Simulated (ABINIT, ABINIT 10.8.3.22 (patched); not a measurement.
# How the form of the self-energy moves the gap of BN (Qingsongite)

How much does the gap of BN (Qingsongite) depend on the approximation to the self-energy?

Method: PBE and many-body steps on it, plane waves, in ABINIT 10.8.3.22 (patched build).

## 1. Set-up

The structure is cubic, space group F-43m (No. 216). Conventional cell: a = 3.615 Å, b = 3.615 Å, c = 3.615 Å, α = 90.00°, β = 90.00°, γ = 90.00°. B has 4 N at 1.57 Å nearest. Nearest to N lie 4 B at 1.57 Å. Farther neighbours and most contacts between anions are not listed.

The cell and positions come from the Crystallography Open Database and are kept as given unless a step says otherwise.

## 2. Empty states on the mesh, 6×6×6 mesh, 43 bands

This step: ABINIT 10.8.3.22 (patched build); DFT, PBE, plane waves, norm-conserving pseudopotentials.

The sums over transitions need many empty states on a uniform mesh; this step solves for them.

run.abi

```
acell 3*1.0 Angstrom
rprim 
  -0.000000000000 1.807500000000 1.807500000000
  1.807500000000 0.000000000000 1.807500000000
  1.807500000000 1.807500000000 -0.000000000000
ntypat 2
znucl 5 7
natom 2
typat 1 2
xred 
  0.000000000000 0.000000000000 0.000000000000
  0.250000000000 0.250000000000 0.250000000000
pp_dirpath "pseudos"
pseudos "B.upf, N.upf"
ecut 36
ngkpt 6 6 6
nshiftk 1
shiftk 0 0 0
kptopt 1
chksymbreak 0
iscf -2
irdden 1
istwfk *1
nband 43
nbdbuf 4
tolwfr 1e-09
nstep 60
prtvol 0
indata_prefix "in"
outdata_prefix "out"
tmpdata_prefix "tmp"
```

Command:

```console
> abinit run.abi > log
```

Numbers of over 12 decimals in the logs are rounded to 6 here.

The program printed:

```text
.Version 10.8.3.22 of ABINIT. v10.8.2 released Aug 2026.

 Symmetries : space group F-4 3 m (#216); Bravais cF (face-center cubic)
[... echo of the input left out ...]
== DATASET  1 ==================================================================
-   mpi_nproc: 1, omp_nthreads: -1 (-1 if OMP is not activated)

--- !DatasetInfo
iteration_state: {dtset: 1, }
dimensions: {natom: 2, nkpt: 16, mband: 43, nsppol: 1, nspinor: 1, nspden: 1, mpw: 869, }
cutoff_energies: {ecut:  36.0, pawecutdg:  -1.0, }
[...]
3.04139    3.04139    3.20339    3.20339    3.20339    3.44987    3.94319    3.94319
   3.94319    4.12956    4.12956    4.15036    4.15036    4.15036    4.20383    4.20383
   4.29423    4.29432    4.29438
 prteigrs : prtvol=0 or 1, do not print more k-points.

== END DATASET(S) ==============================================================
================================================================================

 -outvars: echo values of variables after computation  --------
            nband          43
             nkpt          16
          spgroup         216
 [... the other variables as echoed above ...]

 Calculation completed.
```

It took 19 s on 1 MPI rank of Arm Neoverse N1, shared host; peak memory 0.06 GiB.

Numbers from this step:

* gap: 4.535 eV
* k of the valence top: 0, 0, 0
* k of the conduction bottom: 0.5, 0.5, 0
* least direct gap: 8.878 eV
* k points computed: 16
* lowest point of the top converged band, above the valence top: 98.9300 eV

On this mesh the gap is 4.535 eV.

The density comes from a self-consistent run that is not shown.

## 3. Screening, 6×6×6 mesh, 39 bands, screening to 152.4 eV

The RPA dielectric matrix is built and inverted for each q.

This step: RPA screening on PBE, plane waves, norm-conserving pseudopotentials.

run.abi, as its differences from that of step 2:

```diff
@@ -20,10 +20,11 @@
 chksymbreak 0
-iscf -2
-irdden 1
 istwfk *1
-nband 43
-nbdbuf 4
-tolwfr 1e-09
-nstep 60
-prtvol 0
+occopt 1
+irdwfk 1
+optdriver 3
+nband 39
+ecuteps 5.6
+inclvkb 2
+awtr 1
+symchi 1
 indata_prefix "in"
```

Command:

```console
> abinit run.abi > log
```

The program printed:

```text
.Version 10.8.3.22 of ABINIT. v10.8.2 released Aug 2026.

 Symmetries : space group F-4 3 m (#216); Bravais cF (face-center cubic)
[... echo of the input left out ...]
== DATASET  1 ==================================================================
-   mpi_nproc: 1, omp_nthreads: -1 (-1 if OMP is not activated)

--- !DatasetInfo
iteration_state: {dtset: 1, }
dimensions: {natom: 2, nkpt: 16, mband: 39, nsppol: 1, nspinor: 1, nspden: 1, mpw: 869, }
cutoff_energies: {ecut:  36.0, pawecutdg:  -1.0, }
electrons: {nelect:   8.00000000E+00, charge:   0.00000000E+00, occopt:   1.00000000E+00, tsmear:   1.00000000E-02, }

 SCREENING: Calculation of the susceptibility and dielectric matrices

 Based on a program developped by R.W. Godby, V. Olevano, G. Onida, and L. Reining.
 Incorporated in ABINIT by V. Olevano, G.-M. Rignanese, and M. Torrent.
.Using double precision arithmetic ; gwpc =  8

[... cell and pseudopotentials left out ...]
--------------------------------------------------------------------------------

 ==== K-mesh for the wavefunctions ====
 Number of points in the irreducible wedge :    16
[... list of points left out ...]
 Together with 24 symmetry operations and time-reversal symmetry
 yields   216 points in the full Brillouin Zone.

 ==== Q-mesh for the screening function ====
 Number of points in the irreducible wedge :    16
[... list of points left out ...]
 Together with 24 symmetry operations and time-reversal symmetry
 yields   216 points in the full Brillouin Zone.

 setmesh: FFT mesh size selected  =    18x   18x   18
          total number of points  =         5832

 vcoul_init : cutoff-mode = AUXILIARY_FUNCTION
 q-points for optical limit:   1
     1)      0.000010    0.000020    0.000030

- screening: taking advantage of time-reversal symmetry
- Maximum band index for partially occupied states nbvw = 4
- Remaining bands to be divided among processors   nbcw = 35
- Number of bands treated by each node ~35

 Number of electrons calculated from density =    8.0000; Expected =    8.0000
 average of density, n =  0.100376
 r_s =    1.3348
 omega_plasma =   30.5612 [eV]

 calculating chi0 at frequencies [eV] :
  1    0.000000E+00    0.000000E+00
  2    0.000000E+00    3.056116E+01

--------------------------------------------------------------------------------
  q-point number  1        q = ( 0.000000, 0.000000, 0.000000) [r.l.u.]
--------------------------------------------------------------------------------
[... chi0 elements left out ...]
 For q-point:  0.000010 0.000020 0.000030
  dielectric constant =   4.3966
  dielectric constant without local fields =   4.7415

  Average fulfillment of the sum rule on Im[epsilon] for q-point    1 :     75.07  [%]
[... wings left out ...]
  q-point number  2        q = ( 0.166667, 0.000000, 0.000000) [r.l.u.]
--------------------------------------------------------------------------------
[... chi0 elements left out ...]
  Average fulfillment of the sum rule on Im[epsilon] for q-point    2 :     92.29  [%]

 [... 14 further q-points ...]
```

Elapsed: 29 s, on 1 MPI rank; peak memory 0.12 GiB.

This step gave:

* ε∞ with local fields, on this mesh, along the program's q direction: 4.397
* the same without local fields: 4.742
* plasma frequency: 30.56 eV
* plane waves in the screening matrix: 59

Local fields lower ε∞ by 7 %. On a Γ-centred mesh this coarse the value itself is usually too large, while a short band sum pulls it down.

## 4. G0W0, Godby-Needs plasmon pole

The self-energy is evaluated for the states that the input lists, and the levels follow from it, in one-shot runs by the linearised quasiparticle equation.

This step: G0W0 on PBE, plane waves, norm-conserving pseudopotentials.

run.abi, as its differences from that of step 3:

```diff
@@ -23,8 +23,17 @@
 irdwfk 1
-optdriver 3
+optdriver 4
 nband 39
+gwcalctyp 0
+ecutsigx 36
+symsigma 1
+nkptgw 2
+kptgw 
+  0.0000000000 0.0000000000 0.0000000000
+  0.5000000000 0.5000000000 0.0000000000
+bdgw 
+  2 7
+  3 6
 ecuteps 5.6
-inclvkb 2
-awtr 1
-symchi 1
+irdscr 1
+ppmodel 1
 indata_prefix "in"
```

Command:

```console
> abinit run.abi > log
```

The program printed:

```text
.Version 10.8.3.22 of ABINIT. v10.8.2 released Aug 2026.

 Symmetries : space group F-4 3 m (#216); Bravais cF (face-center cubic)
[... echo of the input left out ...]
== DATASET  1 ==================================================================
-   mpi_nproc: 1, omp_nthreads: -1 (-1 if OMP is not activated)

--- !DatasetInfo
iteration_state: {dtset: 1, }
dimensions: {natom: 2, nkpt: 16, mband: 39, nsppol: 1, nspinor: 1, nspden: 1, mpw: 869, }
cutoff_energies: {ecut:  36.0, pawecutdg:  -1.0, }
electrons: {nelect:   8.00000000E+00, charge:   0.00000000E+00, occopt:   1.00000000E+00, tsmear:   1.00000000E-02, }

 SIGMA: Calculation of the GW corrections

 Based on a program developped by R.W. Godby, V. Olevano, G. Onida, and L. Reining.
 Incorporated in ABINIT by V. Olevano, G.-M. Rignanese, and M. Torrent.
.Using double precision arithmetic ; gwpc =  8

[... cell and pseudopotentials left out ...]
--------------------------------------------------------------------------------

 ==== K-mesh for the wavefunctions ====
 Number of points in the irreducible wedge :    16
[... list of points left out ...]
 Together with 24 symmetry operations and time-reversal symmetry
 yields   216 points in the full Brillouin Zone.

 ==== Q-mesh for screening function ====
 Number of points in the irreducible wedge :    16
[... list of points left out ...]
 Together with 24 symmetry operations and time-reversal symmetry
 yields   216 points in the full Brillouin Zone.

 vcoul_init : cutoff-mode = AUXILIARY_FUNCTION
 q-points for optical limit:   1
     1)      0.000010    0.000020    0.000030
 setmesh: FFT mesh size selected  =    25x   25x   25
          total number of points  =        15625

 Number of electrons calculated from density =    8.0000; Expected =    8.0000
 average of density, n =  0.100376
 r_s =    1.3348
 omega_plasma =   30.5612 [eV]

 === KS Band Gaps ===
  >>>> For spin  1
   Minimum direct gap =   8.8782 [eV], located at k-point      :   0.0000  0.0000  0.0000
   Fundamental gap    =   4.5349 [eV], Top of valence bands at :   0.0000  0.0000  0.0000
                                       Bottom of conduction at :   0.5000  0.5000  0.0000
 SIGMA fundamental parameters:
 PLASMON POLE MODEL  1
 number of plane-waves for SigmaX                  869
 number of plane-waves for SigmaC and W             59
 number of plane-waves for wavefunctions           869
 number of bands                                    39
 number of independent spin polarizations            1
 number of spinorial components                      1
 number of k-points in IBZ                          16
 number of q-points in IBZ                          16
 number of symmetry operations                      24
 number of k-points in BZ                          216
 number of q-points in BZ                          216
 number of frequencies for dSigma/dE                 9
 frequency step for dSigma/dE [eV]                0.25
 number of omega for Sigma on real axis              0
 max omega for Sigma on real axis  [eV]           0.00
 zcut for avoiding poles [eV]                     0.10

 EPSILON^-1 parameters (SCR file):
 dimension of the eps^-1 matrix on file             59
 dimension of the eps^-1 matrix used                59
 number of plane-waves for wavefunctions           869
 number of bands                                    39
 number of q-points in IBZ                          16
 number of frequencies                               2
 number of real frequencies                          1
 number of imag frequencies                          1

 matrix elements of self-energy operator (all in [eV])

 Perturbative Calculation

--- !SelfEnergy_ee
iteration_state: {dtset: 1, }
kpoint     : [   0.000,    0.000,    0.000, ]
spin       : 1
KS_gap     :    8.878
QP_gap     :   10.862
Delta_QP_KS:    1.984
data: !SigmaeeData |
     Band     E0 <VxcDFT>   SigX SigC(E0)      Z dSigC/dE  Sig(E)    E-E0       E
        2   8.220 -18.521 -22.105   2.840   0.829  -0.206 -19.138  -0.618   7.603
        3   8.220 -18.521 -22.105   2.840   0.829  -0.206 -19.138  -0.618   7.603
        4   8.220 -18.521 -22.105   2.840   0.829  -0.206 -19.138  -0.618   7.603
        5  17.099 -13.778  -7.120  -5.037   0.843  -0.186 -12.411   1.366  18.465
        6  17.099 -13.778  -7.120  -5.037   0.843  -0.186 -12.411   1.366  18.465
        7  17.099 -13.778  -7.120  -5.037   0.843  -0.186 -12.411   1.366  18.465

--- !SelfEnergy_ee
iteration_state: {dtset: 1, }
kpoint     : [   0.500,    0.500,    0.000, ]
spin       : 1
KS_gap     :    9.442
QP_gap     :   11.348
Delta_QP_KS:    1.906
data: !SigmaeeData |
     Band     E0 <VxcDFT>   SigX SigC(E0)      Z dSigC/dE  Sig(E)    E-E0       E
        3   3.313 -16.496 -21.664   3.760   0.819  -0.221 -17.649  -1.153   2.160
        4   3.313 -16.496 -21.664   3.760   0.819  -0.221 -17.649  -1.153   2.160
        5  12.755 -12.569  -7.356  -4.332   0.855  -0.170 -11.816   0.753  13.508
        6  17.562 -12.695  -6.758  -4.893   0.851  -0.175 -11.807   0.888  18.450

== END DATASET(S) ==============================================================
================================================================================

 -outvars: echo values of variables after computation  --------
           etotal      0.0000000000E+00
            nband          39
             nkpt          16
          spgroup         216
 [... the other variables as echoed above ...]

 Calculation completed.
```

Elapsed: 6 s, on 1 MPI rank; peak memory 0.12 GiB.

This step gave:

```
G0W0 gap on the points computed              : 5.905 eV
starting gap on the mesh                     : 4.535 eV
k of the valence top                         : 0, 0, 0
k of the conduction bottom                   : 0.5, 0.5, 0
Z at the valence top                         : 0.829
Z at the conduction bottom                   : 0.855
least direct G0W0 gap on the computed points : 10.86 eV
```

The gap on the mesh goes from 4.54 eV to 5.90 eV, a correction of +1.37 eV.

## 5. G0W0, Hybertsen-Louie plasmon pole

run.abi, as its differences from that of step 4:

```diff
@@ -37,3 +37,3 @@
 irdscr 1
-ppmodel 1
+ppmodel 2
 indata_prefix "in"
```

Command:

```console
> abinit run.abi > log
```

The program printed:

```text
.Version 10.8.3.22 of ABINIT. v10.8.2 released Aug 2026.

 Symmetries : space group F-4 3 m (#216); Bravais cF (face-center cubic)
[... echo of the input left out ...]
== DATASET  1 ==================================================================
-   mpi_nproc: 1, omp_nthreads: -1 (-1 if OMP is not activated)

--- !DatasetInfo
iteration_state: {dtset: 1, }
dimensions: {natom: 2, nkpt: 16, mband: 39, nsppol: 1, nspinor: 1, nspden: 1, mpw: 869, }
cutoff_energies: {ecut:  36.0, pawecutdg:  -1.0, }
electrons: {nelect:   8.00000000E+00, charge:   0.00000000E+00, occopt:   1.00000000E+00, tsmear:   1.00000000E-02, }

 SIGMA: Calculation of the GW corrections

 Based on a program developped by R.W. Godby, V. Olevano, G. Onida, and L. Reining.
 Incorporated in ABINIT by V. Olevano, G.-M. Rignanese, and M. Torrent.
.Using double precision arithmetic ; gwpc =  8

[... cell and pseudopotentials left out ...]
--------------------------------------------------------------------------------

 ==== K-mesh for the wavefunctions ====
 Number of points in the irreducible wedge :    16
[... list of points left out ...]
 Together with 24 symmetry operations and time-reversal symmetry
 yields   216 points in the full Brillouin Zone.

 ==== Q-mesh for screening function ====
 Number of points in the irreducible wedge :    16
[... list of points left out ...]
 Together with 24 symmetry operations and time-reversal symmetry
 yields   216 points in the full Brillouin Zone.

 vcoul_init : cutoff-mode = AUXILIARY_FUNCTION
 q-points for optical limit:   1
     1)      0.000010    0.000020    0.000030
 setmesh: FFT mesh size selected  =    25x   25x   25
          total number of points  =        15625

 Number of electrons calculated from density =    8.0000; Expected =    8.0000
[...]
number of omega for Sigma on real axis              0
 max omega for Sigma on real axis  [eV]           0.00
 zcut for avoiding poles [eV]                     0.10

 EPSILON^-1 parameters (SCR file):
 dimension of the eps^-1 matrix on file             59
 dimension of the eps^-1 matrix used                59
 number of plane-waves for wavefunctions           869
 number of bands                                    39
 number of q-points in IBZ                          16
 number of frequencies                               2
 number of real frequencies                          1
 number of imag frequencies                          1

 matrix elements of self-energy operator (all in [eV])

 Perturbative Calculation

--- !SelfEnergy_ee
iteration_state: {dtset: 1, }
kpoint     : [   0.000,    0.000,    0.000, ]
spin       : 1
KS_gap     :    8.878
QP_gap     :   11.024
Delta_QP_KS:    2.146
data: !SigmaeeData |
     Band     E0 <VxcDFT>   SigX SigC(E0)      Z dSigC/dE  Sig(E)    E-E0       E
        2   8.220 -18.521 -22.105   2.550   0.854  -0.171 -19.404  -0.883   7.337
        3   8.220 -18.521 -22.105   2.550   0.854  -0.171 -19.404  -0.883   7.337
        4   8.220 -18.521 -22.105   2.550   0.854  -0.171 -19.404  -0.883   7.337
[...]
--- !SelfEnergy_ee
iteration_state: {dtset: 1, }
kpoint     : [   0.500,    0.500,    0.000, ]
spin       : 1
KS_gap     :    9.442
QP_gap     :   11.492
Delta_QP_KS:    2.050
data: !SigmaeeData |
     Band     E0 <VxcDFT>   SigX SigC(E0)      Z dSigC/dE  Sig(E)    E-E0       E
[...]
5  12.755 -12.569  -7.356  -4.571   0.872  -0.146 -12.009   0.560  13.315
        6  17.562 -12.695  -6.758  -5.101   0.868  -0.152 -11.969   0.726  18.288

== END DATASET(S) ==============================================================
================================================================================

 -outvars: echo values of variables after computation  --------
           etotal      0.0000000000E+00
            nband          39
             nkpt          16
          spgroup         216
 [... the other variables as echoed above ...]

 Calculation completed.
```

Run time: 6.7 s. Hardware: 1 MPI rank; peak memory 0.12 GiB.

Numbers from this step:

```
G0W0 gap on the points computed              : 5.978 eV
starting gap on the mesh                     : 4.535 eV
k of the valence top                         : 0, 0, 0
k of the conduction bottom                   : 0.5, 0.5, 0
Z at the valence top                         : 0.854
Z at the conduction bottom                   : 0.872
least direct G0W0 gap on the computed points : 11.02 eV
```

Against G0W0 in ABINIT (6×6×6 mesh, 39 bands, screening to 152.4 eV, Godby-Needs plasmon pole), the gap moves by +0.073 eV.

## 6. G0W0, von der Linden-Horsch plasmon pole

run.abi, as its differences from that of step 5:

```diff
@@ -37,3 +37,3 @@
 irdscr 1
-ppmodel 2
+ppmodel 3
 indata_prefix "in"
```

Command:

```console
> abinit run.abi > log
```

The program printed:

```text
.Version 10.8.3.22 of ABINIT. v10.8.2 released Aug 2026.

 Symmetries : space group F-4 3 m (#216); Bravais cF (face-center cubic)
[... echo of the input left out ...]
== DATASET  1 ==================================================================
-   mpi_nproc: 1, omp_nthreads: -1 (-1 if OMP is not activated)

--- !DatasetInfo
iteration_state: {dtset: 1, }
dimensions: {natom: 2, nkpt: 16, mband: 39, nsppol: 1, nspinor: 1, nspden: 1, mpw: 869, }
cutoff_energies: {ecut:  36.0, pawecutdg:  -1.0, }
[...]
Band     E0 <VxcDFT>   SigX SigC(E0)      Z dSigC/dE  Sig(E)    E-E0       E
[...]
5  12.755 -12.569  -7.356  -4.657   0.878  -0.139 -12.081   0.487  13.242
        6  17.562 -12.695  -6.758  -5.191   0.877  -0.141 -12.042   0.653  18.215

== END DATASET(S) ==============================================================
================================================================================

 -outvars: echo values of variables after computation  --------
           etotal      0.0000000000E+00
            nband          39
             nkpt          16
          spgroup         216
 [... the other variables as echoed above ...]

 Calculation completed.
```

It took 4.2 s on 1 MPI rank; peak memory 0.12 GiB.

This step gave:

- G0W0 gap on the points computed: 5.884 eV
- starting gap on the mesh: 4.535 eV
- k of the valence top: 0, 0, 0
- k of the conduction bottom: 0.5, 0.5, 0
- least direct G0W0 gap on the computed points: 10.90 eV

Against G0W0 in ABINIT (6×6×6 mesh, 39 bands, screening to 152.4 eV, Godby-Needs plasmon pole), the gap moves by −0.021 eV.

[end of part 1 of 3]

[Paths, hosts, dates, memory and timing lines, banners, echoed tables and standing remarks are left out of the program output.]

[Logs are printed without paths, hosts, clocks, repeated set-up lines and the standing remarks that a program may print on its own settings, such as how far it seeks lower states.]

[Runs of the session that timed out or met a known fault of the program may be left out.]

[Hosts, paths, dates, database ids (printed as entryN), source tags and the programs' standing remarks are cut or masked in the printed files.]

[G0W0 gaps are taken among the corrected bands and points alone; a level outside them can change the order at an edge.]

[Where the unnamed code stands beside ABINIT at settings called matched, ABINIT's density can come from a denser mesh and the files from another edition; pairs whose starting gaps differed by over 0.03 eV were left out, so agreement reads better than it is.]
